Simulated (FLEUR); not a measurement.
Records of electronic-structure calculations.

## Magnetic state of EuZnGe from several starts

It takes space group P6_3/mmc (No. 194, hexagonal). The conventional cell has a = 4.280 Å, b = 4.280 Å, c = 8.662 Å, α = 90.00°, β = 90.00°, γ = 120.00°. Nearest to Eu lie 6 Zn at 3.29 Å and 6 Ge at 3.29 Å. Nearest to Zn lie 3 Ge at 2.47 Å and 6 Eu at 3.29 Å. Nearest to Ge lie 3 Zn at 2.47 Å and 6 Eu at 3.29 Å. Farther neighbours are not listed.

```xyz
6
Lattice="4.2801 0.0000 0.0000 -2.1401 3.7067 0.0000 0.0000 0.0000 8.6623" Properties=species:S:1:pos:R:3 pbc="T T T"
Eu    0.0000    0.0000    4.3312
Eu    0.0000    0.0000    0.0000
Zn    2.1401    1.2356    6.4967
Zn    0.0000    2.4711    2.1656
Ge    2.1401    1.2356    2.1656
Ge    0.0000    2.4711    6.4967
```

| Quantity | Value |
| --- | --- |
| method | PBE with U = 6 eV on Eu f; all-electron FLAPW, Dirac cores, scalar-relativistic bands (and 1 further level or step) |
| program | FLEUR MaX-R8.1 |
| settings of one run | kmax 3.6 1/bohr, gmax 10.8 1/bohr, muffin tin radii Eu: 2.8, Zn: 2.28, Ge: 2.28 bohr, lmax Eu: [10, 8], Zn: [8, 6], Ge: [8, 6], hist occupations, smearing width 0.1 eV, mixer Anderson, mixing 0.05, max iterations 120, stop 0.0001 me/bohr³, collinear spin, 10×10×6 k-mesh, double counting FLL, mesh matched on, seeded occupations whole cubic f orbitals, Hund's first rule, starting moments 7 7 0 0 0 0 μB |
| cost | 3 runs, 9.6 min in all on 8 MPI ranks of Arm Neoverse V2, shared host (the runs of this entry) |
| notes | The run is spin-polarised, with a total moment of 14.12 μB a cell. This is the lowest of 2 finished starts, no proof of the ground state. |
| lowest state found | ferromagnetic (initial ferro ++) |
| largest site spin moment | 6.95 μB |
| next finished state | antiferromagnetic, 0.888 meV a seeded atom higher |
| orbital moment on the atom of largest spin, along its spin (spin–orbit run) | -0.0216 μB |
| spin plus orbital moment | Eu 6.92 μB |

The lowest state found is ferromagnetic, reached from the start ferro ++, with moments up to 6.95 μB. The two lowest states lie so close that the mesh, the functional or spin–orbit coupling could swap them.

[Logs and program files are shortened in this print: banners, set-up blocks, solver, clock and traceback lines can be left out without a mark of their own.]

[Logs are printed without paths, hosts, clocks, repeated set-up lines and the standing remarks that a program may print on its own settings, such as how far it seeks lower states.]

[Hosts, paths, dates, database ids (printed as entryN), source tags and the programs' standing remarks are cut or masked in the printed files.]

[Where a cell is said to come from a database of computed structures, the database is the Materials Project.]
